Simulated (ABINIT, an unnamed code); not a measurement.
# A GW chain in ABINIT: NaMgF3 (Pm-3m), part 3 of 3

Wanted: ground state, empty states, screening and self-energy for NaMgF3 (Pm-3m).

ABINIT 10.8.3.22 (patched build); LDA and many-body steps on it, plane waves. Known limits of the many-body steps: not at the basis limit; coarse k mesh.

So far. Step 4 (Empty states on the mesh, 2×2×2 mesh, 54 bands): On this mesh the gap is 5.650 eV. Step 5 (Screening, 2×2×2 mesh, 50 bands, screening to 98 eV): Local fields lower ε∞ by 3 %. On a Γ-centred mesh this coarse the value itself is usually too large, while a short band sum pulls it down.

## (6) Self-energy, 2×2×2 mesh, 50 bands, screening to 98 eV

The self-energy is evaluated for the states that the input lists, and the levels follow from it, in one-shot runs by the linearised quasiparticle equation.

This step: G0W0 on LDA, plane waves, norm-conserving pseudopotentials.

The input, run.abi:

```
acell 3*1.0 Angstrom
rprim 
  3.950839000000 0.000000000000 0.000000000000
  0.000000000000 3.950839000000 0.000000000000
  0.000000000000 0.000000000000 3.950839000000
ntypat 3
znucl 11 12 9
natom 5
typat 1 2 3 3 3
xred 
  0.000000000000 0.000000000000 0.000000000000
  0.500000000000 0.500000000000 0.500000000000
  0.500000000000 0.500000000000 0.000000000000
  0.500000000000 0.000000000000 0.500000000000
  0.000000000000 0.500000000000 0.500000000000
pp_dirpath "pseudos"
pseudos "Na.upf, Mg.upf, F.upf"
ecut 38
ngkpt 2 2 2
nshiftk 1
shiftk 0 0 0
kptopt 1
chksymbreak 0
istwfk *1
occopt 1
irdwfk 1
optdriver 4
nband 50
gwcalctyp 0
ecutsigx 38
symsigma 1
nkptgw 2
kptgw 
  0.5000000000 0.5000000000 0.5000000000
  0.0000000000 0.0000000000 0.0000000000
bdgw 
  18 24
  18 22
ecuteps 3.6
irdscr 1
ppmodel 1
indata_prefix "in"
outdata_prefix "out"
tmpdata_prefix "tmp"
```

Run with:

```bash
abinit run.abi > log
```

Numbers of over 12 decimals in the logs are rounded to 6 here.

Output:

```text
.Version 10.8.3.22 of ABINIT. v10.8.2 released Aug 2026.

 Symmetries : space group Pm -3 m (#221); Bravais cP (primitive cubic)
[... echo of the input left out ...]
== DATASET  1 ==================================================================
-   mpi_nproc: 1, omp_nthreads: -1 (-1 if OMP is not activated)

--- !DatasetInfo
iteration_state: {dtset: 1, }
dimensions: {natom: 5, nkpt: 4, mband: 50, nsppol: 1, nspinor: 1, nspden: 1, mpw: 4700, }
cutoff_energies: {ecut:  38.0, pawecutdg:  -1.0, }
electrons: {nelect:   4.00000000E+01, charge:   0.00000000E+00, occopt:   1.00000000E+00, tsmear:   1.00000000E-02, }

 SIGMA: Calculation of the GW corrections

 Based on a program developped by R.W. Godby, V. Olevano, G. Onida, and L. Reining.
 Incorporated in ABINIT by V. Olevano, G.-M. Rignanese, and M. Torrent.
.Using double precision arithmetic ; gwpc =  8

[... cell and pseudopotentials left out ...]
--------------------------------------------------------------------------------

 ==== K-mesh for the wavefunctions ====
 Number of points in the irreducible wedge :     4
[... list of points left out ...]
 Together with 48 symmetry operations and time-reversal symmetry
 yields     8 points in the full Brillouin Zone.

 ==== Q-mesh for screening function ====
 Number of points in the irreducible wedge :     4
[... list of points left out ...]
 Together with 48 symmetry operations and time-reversal symmetry
 yields     8 points in the full Brillouin Zone.

 vcoul_init : cutoff-mode = AUXILIARY_FUNCTION
 q-points for optical limit:   1
     1)      0.000010    0.000020    0.000030
 setmesh: FFT mesh size selected  =    45x   45x   45
          total number of points  =        91125

 Number of electrons calculated from density =   40.0000; Expected =   40.0000
 average of density, n =  0.096116
 r_s =    1.3543
 omega_plasma =   29.9057 [eV]

 === KS Band Gaps ===
  >>>> For spin  1
   Minimum direct gap =   6.1069 [eV], located at k-point      :   0.0000  0.0000  0.0000
   Fundamental gap    =   5.6505 [eV], Top of valence bands at :   0.5000  0.5000  0.5000
                                       Bottom of conduction at :   0.0000  0.0000  0.0000
 SIGMA fundamental parameters:
 PLASMON POLE MODEL  1
 number of plane-waves for SigmaX                 4697
 number of plane-waves for SigmaC and W            147
 number of plane-waves for wavefunctions          4697
 number of bands                                    50
 number of independent spin polarizations            1
 number of spinorial components                      1
 number of k-points in IBZ                           4
 number of q-points in IBZ                           4
 number of symmetry operations                      48
 number of k-points in BZ                            8
 number of q-points in BZ                            8
 number of frequencies for dSigma/dE                 9
 frequency step for dSigma/dE [eV]                0.25
 number of omega for Sigma on real axis              0
 max omega for Sigma on real axis  [eV]           0.00
 zcut for avoiding poles [eV]                     0.10

 EPSILON^-1 parameters (SCR file):
 dimension of the eps^-1 matrix on file            147
 dimension of the eps^-1 matrix used               147
 number of plane-waves for wavefunctions          4697
 number of bands                                    50
 number of q-points in IBZ                           4
 number of frequencies                               2
 number of real frequencies                          1
 number of imag frequencies                          1

 matrix elements of self-energy operator (all in [eV])

 Perturbative Calculation

--- !SelfEnergy_ee
iteration_state: {dtset: 1, }
kpoint     : [   0.500,    0.500,    0.500, ]
spin       : 1
KS_gap     :    9.965
QP_gap     :   14.815
Delta_QP_KS:    4.850
data: !SigmaeeData |
     Band     E0 <VxcDFT>   SigX SigC(E0)      Z dSigC/dE  Sig(E)    E-E0       E
       18  -1.120 -22.707 -30.255   4.926   0.820  -0.220 -24.857  -2.151  -3.271
       19  -1.120 -22.707 -30.255   4.926   0.820  -0.220 -24.857  -2.151  -3.271
       20  -1.120 -22.707 -30.255   4.926   0.820  -0.220 -24.857  -2.151  -3.271
       21   8.845  -8.476  -3.052  -2.441   0.905  -0.105  -5.777   2.699  11.544
       22  11.369 -10.675  -4.721  -2.545   0.895  -0.118  -7.625   3.050  14.420
       23  11.369 -10.675  -4.721  -2.545   0.895  -0.118  -7.625   3.050  14.420
       24  11.369 -10.675  -4.721  -2.545   0.895  -0.118  -7.625   3.050  14.420

--- !SelfEnergy_ee
iteration_state: {dtset: 1, }
kpoint     : [   0.000,    0.000,    0.000, ]
spin       : 1
KS_gap     :    6.107
QP_gap     :   10.739
Delta_QP_KS:    4.632
data: !SigmaeeData |
     Band     E0 <VxcDFT>   SigX SigC(E0)      Z dSigC/dE  Sig(E)    E-E0       E
       18  -1.576 -22.397 -29.913   4.840   0.821  -0.218 -24.595  -2.198  -3.774
       19  -1.576 -22.397 -29.913   4.840   0.821  -0.218 -24.595  -2.198  -3.774
       20  -1.576 -22.397 -29.913   4.840   0.821  -0.218 -24.595  -2.198  -3.774
       21   4.530 -10.163  -5.208  -2.251   0.900  -0.111  -7.729   2.434   6.965
       22  11.776 -12.005  -5.502  -2.644   0.896  -0.116  -8.549   3.456  15.232

== END DATASET(S) ==============================================================
================================================================================

 -outvars: echo values of variables after computation  --------
           etotal      0.0000000000E+00
            nband          50
             nkpt           4
          spgroup         221
 [... the other variables as echoed above ...]

 Calculation completed.
```

Numbers from this step:

```yaml
g0w0_gap_on_the_points_computed: 10.24 eV
starting_gap_on_the_mesh: 5.650 eV
k_of_the_valence_top: 0.5, 0.5, 0.5
k_of_the_conduction_bottom: 0, 0, 0
z_at_the_valence_top: 0.82
z_at_the_conduction_bottom: 0.9
least_direct_g0w0_gap_on_the_computed_points: 10.74 eV
```

The gap on the mesh goes from 5.65 eV to 10.24 eV, a correction of +4.59 eV.

Limits: finite bands, cutoff and mesh; coarse k mesh. v1 is the top filled band, c1 the lowest empty one. Levels before and after the correction, in eV, zero at the valence-band top of each column:

|  | conduction bottom | valence top |
| --- | --- | --- |
| Kohn-Sham | 5.65 | 0.00 |
| G0W0 | 10.24 | 0.00 |

|  | level | energy (eV) |
| --- | --- | --- |
| Kohn-Sham | (0.5 0.5 0.5) v3-v1 | 0.000 |
| Kohn-Sham | (0.5 0.5 0.5) c1 | 9.965 |
| Kohn-Sham | (0.5 0.5 0.5) c2-c4 | 12.489 |
| Kohn-Sham | Γ v3-v1 | -0.456 |
| Kohn-Sham | Γ c1 | 5.650 |
| Kohn-Sham | Γ c2 | 12.896 |
| G0W0 | (0.5 0.5 0.5) v3-v1 | 0.000 |
| G0W0 | (0.5 0.5 0.5) c1 | 14.815 |
| G0W0 | (0.5 0.5 0.5) c2-c4 | 17.691 |
| G0W0 | Γ v3-v1 | -0.503 |
| G0W0 | Γ c1 | 10.236 |
| G0W0 | Γ c2 | 18.503 |

## (8) Summary of results

| Property | Result |
| --- | --- |
| LDA gap | 5.65 eV, indirect |
| G0W0 gap on the mesh | 10.24 eV |
| GW settings | 2×2×2 mesh, 50 bands, screening to 98 eV, Godby-Needs plasmon pole |
| known limits | not at the basis limit; coarse k mesh |

G0W0 moves the gap on the mesh from 5.65 eV to 10.24 eV (+4.59 eV), with Z of 0.82 and 0.90 at the edges. Local fields lower the RPA ε∞ on this mesh from 1.99 to 1.93; a Γ-centred mesh this coarse tends to raise both, most where the direct gap is narrow, while a short band sum lowers them. Only 2 of the mesh's irreducible points were corrected, so a valley elsewhere could overtake. Bands and cutoff are finite, so the gap is not at the basis limit. The miss can reach some tenths of an eV and take either sign; the mesh is an error of its own. In the G0W0 run levels were corrected at 2 k points alone, so a gap called «on the mesh» is the least over those, and an edge elsewhere would be missed. The 2×2×2 mesh is coarse for this cell, which bears on the long-range parts of exchange and screening. This is the ideal cubic cell; many perovskites, halides above all, are cubic only on average, and local tilts or off-centring can widen the gap.

[Paths, hosts, dates, memory and timing lines, banners, echoed tables and standing remarks are left out of the program output.]

[Logs are printed without paths, hosts, clocks, repeated set-up lines and the standing remarks that a program may print on its own settings, such as how far it seeks lower states.]

[Runs of the session that timed out or met a known fault of the program may be left out.]

[Hosts, paths, dates, database ids (printed as entryN), source tags and the programs' standing remarks are cut or masked in the printed files.]

[G0W0 gaps are taken among the corrected bands and points alone; a level outside them can change the order at an edge.]

[Where the unnamed code stands beside ABINIT at settings called matched, ABINIT's density can come from a denser mesh and the files from another edition; pairs whose starting gaps differed by over 0.03 eV were left out, so agreement reads better than it is.]
